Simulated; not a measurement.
**InP: second-harmonic generation and kin**

How strongly does InP double the frequency of light? The cell comes from an older database entry, whose edges can differ from later determinations, mostly by under a per cent.

Main program and level: unnamed code; DFT, PBE, plane-wave PAW, default files, scalar-relativistic, independent-particle optical response without local fields.

The database entry behind the starting cell differs from later determinations by our own check (0.1 to 0.3 % short, probably kX units), so it need not match the best structure at ambient conditions.

### 1. Set-up

The structure is cubic, space group F-43m (No. 216). Conventional cell: a = 5.861 Å, b = 5.861 Å, c = 5.861 Å, α = 90.00°, β = 90.00°, γ = 90.00°. Nearest to In lie 4 P at 2.54 Å. Nearest to P lie 4 In at 2.54 Å. Farther neighbours are not listed.

### 2. Ground state and bands

First the ground state: is it a metal or has it a gap?

This step: DFT, PBE, plane-wave PAW, default files, scalar-relativistic, ground state.

Contents of input.yaml:

```yaml
crystal:
  lattice:
    - [0.0, 2.9305, 2.9305]
    - [2.9305, 0.0, 2.9305]
    - [2.9305, 2.9305, 0.0]
  atoms:
    - { symbol: In, position: [0.0, 0.0, 0.0] }
    - { symbol: P, position: [0.75, 0.75, 0.75] }
kpoints:
  mp_grid: { grid: [7, 7, 7] }
  band_path:
    path:
      - [[0.0, 0.0, 0.0], [0.5, 0.0, 0.5], [0.5, 0.25, 0.75], [0.375, 0.375, 0.75], [0.0, 0.0, 0.0], [0.5, 0.5, 0.5], [0.625, 0.25, 0.625], [0.5, 0.25, 0.75], [0.5, 0.5, 0.5], [0.375, 0.375, 0.75]]
      - [[0.625, 0.25, 0.625], [0.5, 0.0, 0.5]]
    npoints: 6
scf:
  occupations: { method: fermi_dirac, width: 0.05 }
  n_extra_bands: 6
hamiltonian:
  xc: pbe
  pseudopotentials: { kind: paw }
output:
  forces: true
  stress: true
  populations: true
  write_bands: true
  write_density: true
  write_potential: true
  elf: true
  volumetric_format: npy
```

Launch:

```sh
> dft run input.yaml --threads 4 --pin off --max-ram 8192MiB --backend cpu --events-out ev --progress --plain --runs-dir out
```

Numbers of over 12 decimals in the logs are rounded to 6 here.

Output:

```text
[...]
Crystal: 2 atoms, lattice volume = 50.333 Å³
Basis set: ecut = 420 eV, 941 PW (Γ), exchange–correlation on 60×60×60 points (8 copies of the dense FFT grid, shifted against one another)
Bands: 15, of which v1, the nominal top of the filled ones, is band 9 counted from 1 (8 counted from 0)
[...]
Space group: F-43m (ITA 216), of the structure as read, at distance tolerance 3.7e-5 Å
k-points: 20 of 343 (time reversal used)
[...]
preconditioner: auto → none  [insulator: Δε(μ)=0.702 eV  Ē_g=16.274 eV  σ=0.050 eV  W_gap=1.00  n_scr=14 (ndim 8)  ℏωp=22.2 eV  f_vac=0.021  D(μ)=0.00/eV (n_scr^D=0)  ε∞_Penn≈2.9]
[...]
SCF 1 converged in 7 iterations: F = -6353.978114 eV  dr2 = 4.42e-10
[...]
SCF converged after 7 iterations
Free energy (F): -6353.978114 eV
[...]
Fermi energy:    7.384359 eV
[...]
```

It took 1.2 s on 4 threads of Intel Xeon Platinum 8259CL at 2.50GHz (Skylake/Cascade Lake), shared host; peak memory 0.37 GiB.

This step gave:

| Item | Value |
| --- | --- |
| free energy | -6353.9781 eV |
| Fermi energy | 7.384 eV |
| gap by band count | 0.7148 eV |
| electrons | 18 |
| symmetry operations | 24 |
| pressure | 3.333 GPa |
| volume | 50.33 Å³ |
| gap on the path | 0.7148 eV |
| least direct gap on the path | 0.7148 eV |

There is a gap, 0.71 eV on the path. The cell is left with a pressure of 3.3 GPa, as it stands unrelaxed at this level.

### 3. Spectrum

The spectrum is a sum over vertical transitions between filled and empty bands at the fixed density, so many empty bands are needed.

This step: DFT, PBE, plane-wave PAW, default files, scalar-relativistic, independent-particle optical response without local fields.

input.yaml, the sections that differ from step 2:

```yaml
kpoints:
  mp_grid: { grid: [7, 7, 7] }
scf:
  occupations: { method: fixed }
output:
  optics:
    e_range: [0, 22]
    de: 0.05
    sigma: 0.15
    nscf_kmesh: { grid: [10, 10, 10] }
    bands: { spectra_wanted_up_to: 22 }
# crystal, hamiltonian: as in step 2
```

Output:

```text
[...]
Crystal: 2 atoms, lattice volume = 50.333 Å³
Basis set: ecut = 420 eV, 941 PW (Γ)
Bands: 13, of which v1, the nominal top of the filled ones, is band 9 counted from 1 (8 counted from 0)
Symmetry: 24 space group operations
[...]
k-points: 20 of 343 (time reversal used)
[...]
SCF iter   1: F=—  HF=-6353.980297 eV  |F-HF|=—  |Δ(HF+E_count)|=         —  Δρ=1.89e-3  dr2=3.77e-3  ethr=1.77e-3  ⟨swp⟩=5.1  Hψ=1380  notcnv=0  defer=35
[...]
SCF iter   8: F=-6353.978111 eV  HF=-6353.978111 eV  |F-HF|=7.28e-12  |Δ(HF+E_count)|=  3.77e-10  Δρ=1.70e-7  dr2=9.81e-12  ethr=1.00e-12  ⟨swp⟩=6.2  Hψ=1563  notcnv=0
SCF 1 converged in 8 iterations: F = -6353.978111 eV  dr2 = 9.81e-12
[...]
NSCF: frozen V_eff on 47 k-points
[...]
output.optics: what the bands over the 35 summed would add to eps1, eps2 and the energy-loss function is held between a lower and an upper bound (7 Lanczos steps). eps1, eps2 and their loss function (loss_summed_bands) are given on every row as the summed bands alone make them. Along an axis, on a row where the two bounds hold the loss function to about 1 % of the greater of itself and 0.5 % of |1/eps|, its cell (loss_completed) is given, with the completed eps1 and eps2 that it is formed of (a cell that is left empty reads nan in the table and null in the record). The two bounds hold it so along every axis on all 441 rows up to 22.000 eV. [rest of the remark cut]
SCF converged after 8 iterations
Free energy (F): -6353.978111 eV
[...]
Internal energy: -6353.978111 eV  (E = F + TS)
E sigma→0 (E₀):  -6353.978111 eV
Fermi energy:    6.998129 eV
[...]
--- Band table (eV; the first three rows and the last of 20) ---
  k-point 0: bands = [... 5 lower, -4.5189, 6.9981, 6.9981, 6.9981, 7.7129, 11.0863, 11.0863, 11.0863]
  k-point 1: bands = [... 5 lower, -4.2869, 5.1858, 6.7632, 6.7632, 8.7348, 11.3313, 11.4321, 11.4321]
  k-point 2: bands = [... 5 lower, -3.6567, 3.0537, 6.3400, 6.3400, 8.7392, 11.8418, 11.8418, 12.7336]
  k-point 19: bands = [... 5 lower, -2.1352, 1.4362, 3.7492, 4.6444, 10.4256, 11.6957, 12.8855, 13.7816]
```

The job ended after 7.3 s (4 threads; peak memory 0.61 GiB; 26 s of CPU time).

This step gave:

```
electronic dielectric constant ε∞, mean over x, y and z (by symmetry where fewer were run)                                                          : 11.40
absorption onset, first axis (α over 10⁴ cm⁻¹, or the direct gap if that lies higher)                                                               : 0.8289 eV
main peak of Im epsilon, first axis                                                                                                                 : 4.289 eV
centre of weight of the strongest loss peak in the window                                                                                           : 14.12 eV
photocurrent from vertical transitions in a film 500 nm thick on a perfect mirror (two passes), AM1.5G, no front reflection, all carriers collected : 54.02 mA/cm²
least direct gap on the mesh                                                                                                                        : 0.7148 eV
bands summed                                                                                                                                        : 35
spectra valid up to                                                                                                                                 : 30.43 eV
program's estimate of the k-sum error in Im epsilon                                                                                                 : 0.18 %
electrons in the f-sum                                                                                                                              : 12.80
```

Table of Im ε, any direction by photon energy; read off at these points:

```csv
photon energy (eV),"Im ε, any direction"
0.00,0
0.50,0.0125
1.00,1.31
1.50,2.00
2.00,3.18
2.50,11.1
2.60,12.1
3.00,9.97
3.50,8.52
4.00,17.7
4.30,29.3
4.50,19.7
5.00,10.8
5.50,10.7
5.65,11.9
6.00,8.07
6.50,5.23
7.00,3.74
7.50,3.00
8.00,2.29
8.50,2.03
9.00,1.38
9.50,1.38
10.00,1.14
10.50,0.827
11.00,0.609
11.50,0.559
12.00,0.463
12.50,0.449
13.00,0.420
13.50,0.269
14.00,0.214
14.50,0.217
15.00,0.174
15.50,0.161
16.00,0.237
16.50,0.289
17.00,0.319
17.50,0.253
18.00,0.213
18.50,0.406
19.00,0.345
19.50,0.409
20.00,0.293
20.50,0.208
21.00,0.218
21.50,0.186
22.00,0.161
```

The most distinct maxima of the Im ε, any direction lie at 2.60 and 4.30 eV, the highest at 4.3 eV. 

### 4. Second-order susceptibility

The static χ(2) follows from first-order wave functions by the 2n+1 theorem, local fields included.

This step: DFT, PBE, plane-wave PAW, default files, scalar-relativistic, static second-order response by perturbation theory.

input.yaml, the sections that differ from step 3:

```yaml
dielectric:
  raman: true
# crystal, kpoints, scf, hamiltonian: as in step 3
# output: removed
```

Output:

```text
[...]
Crystal: 2 atoms, lattice volume = 50.333 Å³
Basis set: ecut = 420 eV, 941 PW (Γ), exchange–correlation on 60×60×60 points (8 copies of the dense FFT grid, shifted against one another)
Bands: 13, of which v1, the nominal top of the filled ones, is band 9 counted from 1 (8 counted from 0)
[...]
k-points: 64 of 343 (irreducible under 4 space group operations, time reversal used)
[...]
SCF 1 converged in 8 iterations: F = -6353.978113 eV  dr2 = 5.43e-12
[...]
DFPT response loops at Γ: preconditioner auto → none (the input reference at scf.mixing.eps_inf says where Resta's filter doesn't serve); β = 0.50; Broyden in place of MSR1
[...]
Bands: 10, of which v1, the nominal top of the filled ones, is band 9 counted from 1 (8 counted from 0)
k-points: 110
[...]
SCF 1 converged in 6 iterations: F = -6353.980969 eV  dr2 = 7.51e-13
[...]
SCF converged after 8 iterations
Free energy (F): -6353.978113 eV
[...]
Fermi energy:    6.998130 eV
[...]
ε∞ (high-frequency dielectric tensor):
[...]
solved inside a basis spanned on kpoints, on 10×10×10 k-points transformed towards the longest dipole: ε∞ is read to err by 3.7e-2, Z* by 1.4e-2 e (field_mesh: kpoints solves on kpoints); Z* is corrected for what the basis lacks
[...]
```

Elapsed: 62 s, on 4 threads; peak memory 0.94 GiB; 3.8 min of CPU time.

Read-outs, printed or worked out from the files:

```
largest chi(2) component at low energy : 214.3 pm/V
```

Static second-order susceptibility; symmetry ties some of these components together. Chi2, by row:

```csv
component,χ(2) (pm/V),d (pm/V)
xyz,-214.3,-107.1
```

### 5. Results

| Property | Result |
| --- | --- |
| gap on the path | 0.715 eV |
| least direct gap on the path | 0.715 eV |
| electronic dielectric constant ε∞, mean over x, y and z (by symmetry where fewer were run) (independent particles) | 11.4 |
| absorption onset, first axis (α over 10⁴ cm⁻¹, or the direct gap if that lies higher) | 0.829 eV |
| main peak of Im epsilon, first axis | 4.29 eV |
| centre of weight of the strongest loss peak in the window, first axis | 14.1 eV |
| photocurrent from vertical transitions in a film 500 nm thick on a perfect mirror (two passes), AM1.5G, no front reflection, all carriers collected | 54.0 mA/cm² |
| largest chi(2) component at low energy (second-order susceptibility) | 214 pm/V |

In words: The largest component at low energy is 214 pm/V. In the base spectrum excitons and phonon-assisted transitions are missing, and so are local fields; PBE gaps are as a rule too small, which pulls the onset down and ε∞ up. In the base run ε includes the program's bounded estimate of what the bands above those summed add. Spin-orbit coupling is left out although heavy atoms are present.

[Logs are printed without paths, hosts, clocks, repeated set-up lines and the standing remarks that a program may print on its own settings, such as how far it seeks lower states.]

[Hosts, paths, dates, database ids (printed as entryN), source tags and the programs' standing remarks are cut or masked in the printed files.]
